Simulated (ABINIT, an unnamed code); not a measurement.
# A GW run on K2Se (Fm-3m) in ABINIT, with inputs changed

What do changed inputs do to GW on K2Se (Fm-3m)?

Method: LDA and many-body steps on it, plane waves, in ABINIT 10.8.3.

### 1. Starting point

The structure is cubic, space group Fm-3m (No. 225). Conventional cell: a = 7.676 Å, b = 7.676 Å, c = 7.676 Å, α = 90.00°, β = 90.00°, γ = 90.00°. K has 4 Se at 3.32 Å nearest. Se has 8 K at 3.32 Å nearest. Farther neighbours and most contacts between anions are not listed.

The cell and positions come from the Crystallography Open Database and are kept as given unless a step says otherwise.

### 2. Screening, 2×2×2 mesh, 95 bands, screening to 114.3 eV

This step: ABINIT 10.8.3; RPA screening on LDA, plane waves, norm-conserving pseudopotentials.

The RPA dielectric matrix is built and inverted for each q.

Input file run.abi:

```
acell 3*1.0 Angstrom
rprim 
  0.000000000000 3.838000000000 3.838000000000
  3.838000000000 0.000000000000 3.838000000000
  3.838000000000 3.838000000000 0.000000000000
ntypat 2
znucl 19 34
natom 3
typat 1 1 2
xred 
  0.250000000000 0.250000000000 0.250000000000
  0.750000000000 0.750000000000 0.750000000000
  0.000000000000 0.000000000000 0.000000000000
pp_dirpath "pseudos"
pseudos "K.upf, Se.upf"
ecut 48
ngkpt 2 2 2
nshiftk 1
shiftk 0 0 0
kptopt 1
chksymbreak 0
istwfk *1
occopt 1
irdwfk 1
optdriver 3
nband 95
ecuteps 4.2
inclvkb 2
awtr 1
symchi 1
indata_prefix "in"
outdata_prefix "out"
tmpdata_prefix "tmp"
```

Launch:

```
OMP_NUM_THREADS=1 mpirun -n 4 abinit run.abi > log
```

The program printed:

```text
.Version 10.8.3 of ABINIT. v10.8.2 released Aug 2026.

 Symmetries : space group Fm -3 m (#225); Bravais cF (face-center cubic)
[... echo of the input left out ...]
== DATASET  1 ==================================================================
-   mpi_nproc: 4, omp_nthreads: 1 (-1 if OMP is not activated)

--- !DatasetInfo
iteration_state: {dtset: 1, }
dimensions: {natom: 3, nkpt: 3, mband: 95, nsppol: 1, nspinor: 1, nspden: 1, mpw: 12150, }
cutoff_energies: {ecut:  48.0, pawecutdg:  -1.0, }
electrons: {nelect:   4.20000000E+01, charge:   0.00000000E+00, occopt:   1.00000000E+00, tsmear:   1.00000000E-02, }

 SCREENING: Calculation of the susceptibility and dielectric matrices

 Based on a program developped by R.W. Godby, V. Olevano, G. Onida, and L. Reining.
 Incorporated in ABINIT by V. Olevano, G.-M. Rignanese, and M. Torrent.
.Using double precision arithmetic ; gwpc =  8

[... cell and pseudopotentials left out ...]
--------------------------------------------------------------------------------

 ==== K-mesh for the wavefunctions ====
 Number of points in the irreducible wedge :     3
[... list of points left out ...]
 Together with 48 symmetry operations and time-reversal symmetry
 yields     8 points in the full Brillouin Zone.

 ==== Q-mesh for the screening function ====
 Number of points in the irreducible wedge :     3
[... list of points left out ...]
 Together with 48 symmetry operations and time-reversal symmetry
 yields     8 points in the full Brillouin Zone.

 setmesh: FFT mesh size selected  =    45x   45x   45
          total number of points  =        91125

 vcoul_init : cutoff-mode = AUXILIARY_FUNCTION
 q-points for optical limit:   1
     1)      0.000010    0.000020    0.000030

- screening: taking advantage of time-reversal symmetry
- Maximum band index for partially occupied states nbvw = 21
- Remaining bands to be divided among processors   nbcw = 74
- Number of bands treated by each node ~18

 Number of electrons calculated from density =   42.0000; Expected =   42.0000
 average of density, n =  0.055044
 r_s =    1.6308
 omega_plasma =   22.6313 [eV]

 calculating chi0 at frequencies [eV] :
  1    0.000000E+00    0.000000E+00
  2    0.000000E+00    2.263130E+01

--------------------------------------------------------------------------------
  q-point number  1        q = ( 0.000000, 0.000000, 0.000000) [r.l.u.]
--------------------------------------------------------------------------------
[... chi0 elements left out ...]
 For q-point:  0.000010 0.000020 0.000030
  dielectric constant =   4.5328
  dielectric constant without local fields =   5.5602

  Average fulfillment of the sum rule on Im[epsilon] for q-point    1 :     37.22  [%]
[... wings left out ...]
  q-point number  2        q = ( 0.500000, 0.000000, 0.000000) [r.l.u.]
--------------------------------------------------------------------------------
[... chi0 elements left out ...]
  Average fulfillment of the sum rule on Im[epsilon] for q-point    2 :     41.34  [%]

 [... 1 further q-points ...]
```

Elapsed: 16 s, on 4 MPI ranks of Arm Neoverse V1, shared host; peak memory 1.3 GiB; 65 s of CPU time.

Numbers from this step:

| Quantity | Value |
| --- | --- |
| ε∞ with local fields, on this mesh, along the program's q direction | 4.533 |
| the same without local fields | 5.560 |
| plasma frequency | 22.63 eV |
| plane waves in the screening matrix | 331 |

Local fields lower ε∞ by 18 %. On a Γ-centred mesh this coarse the value itself is usually too large, while a short band sum pulls it down.

### 3. Base

The self-energy is evaluated for the states that the input lists, and the levels follow from it, in one-shot runs by the linearised quasiparticle equation.

This step: G0W0 on LDA, plane waves, norm-conserving pseudopotentials.

Edit run.abi of step 2 so:

```diff
@@ -24,8 +24,17 @@
 irdwfk 1
-optdriver 3
+optdriver 4
 nband 95
+gwcalctyp 0
+ecutsigx 48
+symsigma 1
+nkptgw 2
+kptgw 
+  0.5000000000 0.5000000000 0.0000000000
+  0.0000000000 0.0000000000 0.0000000000
+bdgw 
+  20 23
+  19 24
 ecuteps 4.2
-inclvkb 2
-awtr 1
-symchi 1
+irdscr 1
+ppmodel 1
 indata_prefix "in"
```

The program printed:

```text
.Version 10.8.3 of ABINIT. v10.8.2 released Aug 2026.

 Symmetries : space group Fm -3 m (#225); Bravais cF (face-center cubic)
[... echo of the input left out ...]
== DATASET  1 ==================================================================
-   mpi_nproc: 4, omp_nthreads: 1 (-1 if OMP is not activated)

--- !DatasetInfo
iteration_state: {dtset: 1, }
dimensions: {natom: 3, nkpt: 3, mband: 95, nsppol: 1, nspinor: 1, nspden: 1, mpw: 12150, }
cutoff_energies: {ecut:  48.0, pawecutdg:  -1.0, }
electrons: {nelect:   4.20000000E+01, charge:   0.00000000E+00, occopt:   1.00000000E+00, tsmear:   1.00000000E-02, }

 SIGMA: Calculation of the GW corrections

 Based on a program developped by R.W. Godby, V. Olevano, G. Onida, and L. Reining.
 Incorporated in ABINIT by V. Olevano, G.-M. Rignanese, and M. Torrent.
.Using double precision arithmetic ; gwpc =  8

[... cell and pseudopotentials left out ...]
--------------------------------------------------------------------------------

 ==== K-mesh for the wavefunctions ====
 Number of points in the irreducible wedge :     3
[... list of points left out ...]
 Together with 48 symmetry operations and time-reversal symmetry
 yields     8 points in the full Brillouin Zone.

 ==== Q-mesh for screening function ====
 Number of points in the irreducible wedge :     3
[... list of points left out ...]
 Together with 48 symmetry operations and time-reversal symmetry
 yields     8 points in the full Brillouin Zone.

 vcoul_init : cutoff-mode = AUXILIARY_FUNCTION
 q-points for optical limit:   1
     1)      0.000010    0.000020    0.000030
 setmesh: FFT mesh size selected  =    64x   64x   64
          total number of points  =       262144

 Number of electrons calculated from density =   42.0000; Expected =   42.0000
 average of density, n =  0.055044
 r_s =    1.6308
 omega_plasma =   22.6313 [eV]

 === KS Band Gaps ===
  >>>> For spin  1
   Minimum direct gap =   2.0370 [eV], located at k-point      :   0.0000  0.0000  0.0000
   Fundamental gap    =   1.8954 [eV], Top of valence bands at :   0.5000  0.5000  0.0000
                                       Bottom of conduction at :   0.0000  0.0000  0.0000
 SIGMA fundamental parameters:
 PLASMON POLE MODEL  1
 number of plane-waves for SigmaX                12039
 number of plane-waves for SigmaC and W            331
 number of plane-waves for wavefunctions         12039
 number of bands                                    95
 number of independent spin polarizations            1
 number of spinorial components                      1
 number of k-points in IBZ                           3
 number of q-points in IBZ                           3
 number of symmetry operations                      48
 number of k-points in BZ                            8
 number of q-points in BZ                            8
 number of frequencies for dSigma/dE                 9
 frequency step for dSigma/dE [eV]                0.25
 number of omega for Sigma on real axis              0
 max omega for Sigma on real axis  [eV]           0.00
 zcut for avoiding poles [eV]                     0.10

 EPSILON^-1 parameters (SCR file):
 dimension of the eps^-1 matrix on file            331
 dimension of the eps^-1 matrix used               331
 number of plane-waves for wavefunctions         12039
 number of bands                                    95
 number of q-points in IBZ                           3
 number of frequencies                               2
 number of real frequencies                          1
 number of imag frequencies                          1

 matrix elements of self-energy operator (all in [eV])

 Perturbative Calculation

--- !SelfEnergy_ee
iteration_state: {dtset: 1, }
kpoint     : [   0.500,    0.500,    0.000, ]
spin       : 1
KS_gap     :    3.186
QP_gap     :    4.255
Delta_QP_KS:    1.068
data: !SigmaeeData |
     Band     E0 <VxcDFT>   SigX SigC(E0)      Z dSigC/dE  Sig(E)    E-E0       E
       20   1.333 -12.865 -15.166   1.894   0.794  -0.260 -13.188  -0.323   1.009
       21   1.333 -12.865 -15.166   1.894   0.794  -0.260 -13.188  -0.323   1.009
       22   4.519  -6.138  -2.411  -2.839   0.838  -0.193  -5.393   0.745   5.264
       23   6.073  -8.433  -3.605  -3.072   0.830  -0.205  -6.977   1.457   7.529

--- !SelfEnergy_ee
iteration_state: {dtset: 1, }
kpoint     : [   0.000,    0.000,    0.000, ]
spin       : 1
KS_gap     :    2.037
QP_gap     :    3.217
Delta_QP_KS:    1.180
data: !SigmaeeData |
     Band     E0 <VxcDFT>   SigX SigC(E0)      Z dSigC/dE  Sig(E)    E-E0       E
       19   1.191 -12.522 -14.767   1.874   0.793  -0.261 -12.816  -0.294   0.897
       20   1.191 -12.522 -14.767   1.874   0.793  -0.261 -12.816  -0.294   0.897
       21   1.191 -12.522 -14.767   1.874   0.793  -0.261 -12.816  -0.294   0.897
       22   3.228  -7.106  -3.228  -2.818   0.836  -0.196  -6.219   0.886   4.114
       23   6.490  -8.961  -3.837  -3.052   0.830  -0.205  -7.242   1.719   8.209
       24   6.490  -8.961  -3.837  -3.052   0.830  -0.205  -7.242   1.719   8.209

== END DATASET(S) ==============================================================
================================================================================

 -outvars: echo values of variables after computation  --------
           etotal      0.0000000000E+00
            nband          95
             nkpt           3
          spgroup         225
 [... the other variables as echoed above ...]

 Calculation completed.
```

It took 9.5 s on 4 MPI ranks; peak memory 1.2 GiB; 38 s of CPU time.

Numbers from this step:

- G0W0 gap on the points computed: 3.105 eV
- starting gap on the mesh: 1.896 eV
- k of the valence top: 0.5, 0.5, 0
- k of the conduction bottom: 0, 0, 0
- Z at the valence top: 0.794
- Z at the conduction bottom: 0.836
- least direct G0W0 gap on the computed points: 3.217 eV

The gap on the mesh goes from 1.90 eV to 3.10 eV, a correction of +1.21 eV.

### 4. Broadening of the poles

Edit run.abi of step 3 so:

```diff
@@ -39,2 +39,3 @@
 ppmodel 1
+zcut 1.0 eV
 indata_prefix "in"
```

The program printed:

```text
.Version 10.8.3 of ABINIT. v10.8.2 released Aug 2026.

 Symmetries : space group Fm -3 m (#225); Bravais cF (face-center cubic)
[... echo of the input left out ...]
== DATASET  1 ==================================================================
-   mpi_nproc: 4, omp_nthreads: 1 (-1 if OMP is not activated)

--- !DatasetInfo
iteration_state: {dtset: 1, }
dimensions: {natom: 3, nkpt: 3, mband: 95, nsppol: 1, nspinor: 1, nspden: 1, mpw: 12150, }
cutoff_energies: {ecut:  48.0, pawecutdg:  -1.0, }
electrons: {nelect:   4.20000000E+01, charge:   0.00000000E+00, occopt:   1.00000000E+00, tsmear:   1.00000000E-02, }

 SIGMA: Calculation of the GW corrections

 Based on a program developped by R.W. Godby, V. Olevano, G. Onida, and L. Reining.
 Incorporated in ABINIT by V. Olevano, G.-M. Rignanese, and M. Torrent.
.Using double precision arithmetic ; gwpc =  8

[... cell and pseudopotentials left out ...]
--------------------------------------------------------------------------------

 ==== K-mesh for the wavefunctions ====
 Number of points in the irreducible wedge :     3
[... list of points left out ...]
 Together with 48 symmetry operations and time-reversal symmetry
 yields     8 points in the full Brillouin Zone.

 ==== Q-mesh for screening function ====
 Number of points in the irreducible wedge :     3
[... list of points left out ...]
 Together with 48 symmetry operations and time-reversal symmetry
 yields     8 points in the full Brillouin Zone.

 vcoul_init : cutoff-mode = AUXILIARY_FUNCTION
 q-points for optical limit:   1
     1)      0.000010    0.000020    0.000030
 setmesh: FFT mesh size selected  =    64x   64x   64
          total number of points  =       262144

 Number of electrons calculated from density =   42.0000; Expected =   42.0000
[...]
number of omega for Sigma on real axis              0
 max omega for Sigma on real axis  [eV]           0.00
 zcut for avoiding poles [eV]                     1.00

 EPSILON^-1 parameters (SCR file):
 dimension of the eps^-1 matrix on file            331
 dimension of the eps^-1 matrix used               331
 number of plane-waves for wavefunctions         12039
 number of bands                                    95
 number of q-points in IBZ                           3
 number of frequencies                               2
 number of real frequencies                          1
 number of imag frequencies                          1

 matrix elements of self-energy operator (all in [eV])

 Perturbative Calculation

--- !SelfEnergy_ee
iteration_state: {dtset: 1, }
kpoint     : [   0.500,    0.500,    0.000, ]
spin       : 1
KS_gap     :    3.186
QP_gap     :    4.255
Delta_QP_KS:    1.068
data: !SigmaeeData |
     Band     E0 <VxcDFT>   SigX SigC(E0)      Z dSigC/dE  Sig(E)    E-E0       E
       20   1.333 -12.865 -15.166   1.894   0.794  -0.259 -13.188  -0.324   1.009
       21   1.333 -12.865 -15.166   1.894   0.794  -0.259 -13.188  -0.324   1.009
       22   4.519  -6.138  -2.411  -2.839   0.838  -0.193  -5.393   0.745   5.264
[...]
--- !SelfEnergy_ee
iteration_state: {dtset: 1, }
kpoint     : [   0.000,    0.000,    0.000, ]
spin       : 1
KS_gap     :    2.037
QP_gap     :    3.217
Delta_QP_KS:    1.180
data: !SigmaeeData |
     Band     E0 <VxcDFT>   SigX SigC(E0)      Z dSigC/dE  Sig(E)    E-E0       E
[...]
23   6.490  -8.961  -3.837  -3.052   0.828  -0.208  -7.246   1.715   8.205
       24   6.490  -8.961  -3.837  -3.052   0.828  -0.208  -7.246   1.715   8.205

== END DATASET(S) ==============================================================
================================================================================

 -outvars: echo values of variables after computation  --------
           etotal      0.0000000000E+00
            nband          95
             nkpt           3
          spgroup         225
 [... the other variables as echoed above ...]

 Calculation completed.
```

Run time: 9.4 s. Hardware: 4 MPI ranks; peak memory 1.2 GiB; 37 s of CPU time.

Numbers from this step:

* G0W0 gap on the points computed: 3.105 eV
* starting gap on the mesh: 1.896 eV
* k of the valence top: 0.5, 0.5, 0
* k of the conduction bottom: 0, 0, 0
* Z at the valence top: 0.794
* Z at the conduction bottom: 0.836
* least direct G0W0 gap on the computed points: 3.217 eV

Against G0W0 in ABINIT (2×2×2 mesh, 95 bands, screening to 114.3 eV, Godby-Needs plasmon pole), the gap moves by +0.000 eV.

### 5. Screening cutoff above the file's

Edit run.abi of step 4 so:

```diff
@@ -36,6 +36,5 @@
   19 24
-ecuteps 4.2
+ecuteps 16.8
 irdscr 1
 ppmodel 1
-zcut 1.0 eV
 indata_prefix "in"
```

The program printed:

```text
.Version 10.8.3 of ABINIT. v10.8.2 released Aug 2026.

 Symmetries : space group Fm -3 m (#225); Bravais cF (face-center cubic)
[... echo of the input left out ...]
== DATASET  1 ==================================================================
-   mpi_nproc: 4, omp_nthreads: 1 (-1 if OMP is not activated)

--- !DatasetInfo
iteration_state: {dtset: 1, }
dimensions: {natom: 3, nkpt: 3, mband: 95, nsppol: 1, nspinor: 1, nspden: 1, mpw: 12150, }
cutoff_energies: {ecut:  48.0, pawecutdg:  -1.0, }
electrons: {nelect:   4.20000000E+01, charge:   0.00000000E+00, occopt:   1.00000000E+00, tsmear:   1.00000000E-02, }

 SIGMA: Calculation of the GW corrections

 Based on a program developped by R.W. Godby, V. Olevano, G. Onida, and L. Reining.
 Incorporated in ABINIT by V. Olevano, G.-M. Rignanese, and M. Torrent.
.Using double precision arithmetic ; gwpc =  8

[... cell and pseudopotentials left out ...]
--------------------------------------------------------------------------------

 ==== K-mesh for the wavefunctions ====
 Number of points in the irreducible wedge :     3
[... list of points left out ...]
 Together with 48 symmetry operations and time-reversal symmetry
 yields     8 points in the full Brillouin Zone.

 ==== Q-mesh for screening function ====
 Number of points in the irreducible wedge :     3
[... list of points left out ...]
 Together with 48 symmetry operations and time-reversal symmetry
 yields     8 points in the full Brillouin Zone.

 vcoul_init : cutoff-mode = AUXILIARY_FUNCTION
 q-points for optical limit:   1
     1)      0.000010    0.000020    0.000030
 setmesh: FFT mesh size selected  =    64x   64x   64
          total number of points  =       262144

 Number of electrons calculated from density =   42.0000; Expected =   42.0000
[...]
number of omega for Sigma on real axis              0
 max omega for Sigma on real axis  [eV]           0.00
 zcut for avoiding poles [eV]                     0.10

 EPSILON^-1 parameters (SCR file):
 dimension of the eps^-1 matrix on file            331
 dimension of the eps^-1 matrix used               331
 number of plane-waves for wavefunctions         12039
 number of bands                                    95
 number of q-points in IBZ                           3
 number of frequencies                               2
 number of real frequencies                          1
 number of imag frequencies                          1

 matrix elements of self-energy operator (all in [eV])

 Perturbative Calculation

--- !SelfEnergy_ee
iteration_state: {dtset: 1, }
kpoint     : [   0.500,    0.500,    0.000, ]
spin       : 1
KS_gap     :    3.186
QP_gap     :    4.255
Delta_QP_KS:    1.068
data: !SigmaeeData |
     Band     E0 <VxcDFT>   SigX SigC(E0)      Z dSigC/dE  Sig(E)    E-E0       E
       20   1.333 -12.865 -15.166   1.894   0.794  -0.260 -13.188  -0.323   1.009
       21   1.333 -12.865 -15.166   1.894   0.794  -0.260 -13.188  -0.323   1.009
       22   4.519  -6.138  -2.411  -2.839   0.838  -0.193  -5.393   0.745   5.264
[...]
--- !SelfEnergy_ee
iteration_state: {dtset: 1, }
kpoint     : [   0.000,    0.000,    0.000, ]
spin       : 1
KS_gap     :    2.037
QP_gap     :    3.217
Delta_QP_KS:    1.180
data: !SigmaeeData |
     Band     E0 <VxcDFT>   SigX SigC(E0)      Z dSigC/dE  Sig(E)    E-E0       E
[...]
23   6.490  -8.961  -3.837  -3.052   0.830  -0.205  -7.242   1.719   8.209
       24   6.490  -8.961  -3.837  -3.052   0.830  -0.205  -7.242   1.719   8.209

== END DATASET(S) ==============================================================
================================================================================

 -outvars: echo values of variables after computation  --------
           etotal      0.0000000000E+00
            nband          95
             nkpt           3
          spgroup         225
 [... the other variables as echoed above ...]

 Calculation completed.
```

Elapsed: 9.5 s, on 4 MPI ranks; peak memory 1.2 GiB; 38 s of CPU time.

The run ended normally, though the input holds a fault or crude settings.

The fault put into this input: screening cutoff above the file's. It printed a gap of 3.10 eV, the value of the sound run: the program fell back on what its files hold, so an unchanged gap is no proof of convergence.

### 6. Side by side

Times are wall times on 4 MPI ranks of Arm Neoverse V1, shared host, good to a factor of about two. A run's time includes the screening step that it read.

| run | mesh | bands | screening cutoff (eV) | DFT gap (eV) | gap on the mesh (eV) | direct (eV) | ε∞ used | time |
| --- | --- | --- | --- | --- | --- | --- | --- | --- |
| base | 2×2×2 | 95 | 114.3 | 1.896 | 3.105 | 3.217 | 4.53 | 26 s |
| broadening of the poles | 2×2×2 | 95 | 114.3 | 1.896 | 3.105 | 3.217 | 4.53 | 26 s |

### 7. Summary of results

```
base                    : 3.105 eV
broadening of the poles : 3.105 eV
known limits            : not at the basis limit; no spin-orbit coupling; coarse k mesh
```

Broadening of the poles: no change against base (keys changed: zcut). Bands and cutoff are finite, so the gap is not at the basis limit. The miss can reach some tenths of an eV and take either sign; the mesh is an error of its own. In the G0W0 runs levels were corrected at 2 k points alone, so a gap called «on the mesh» is the least over those, and an edge elsewhere would be missed. The 2×2×2 mesh is coarse for this cell, which bears on the long-range parts of exchange and screening. The many-body steps are scalar-relativistic: spin-orbit coupling is not in them.

[Paths, hosts, dates, memory and timing lines, banners, echoed tables and standing remarks are left out of the program output.]

[Logs are printed without paths, hosts, clocks, repeated set-up lines and the standing remarks that a program may print on its own settings, such as how far it seeks lower states.]

[Runs of the session that timed out or met a known fault of the program may be left out.]

[Hosts, paths, dates, database ids (printed as entryN), source tags and the programs' standing remarks are cut or masked in the printed files.]

[G0W0 gaps are taken among the corrected bands and points alone; a level outside them can change the order at an edge.]

[Where the unnamed code stands beside ABINIT at settings called matched, ABINIT's density can come from a denser mesh and the files from another edition; pairs whose starting gaps differed by over 0.03 eV were left out, so agreement reads better than it is.]
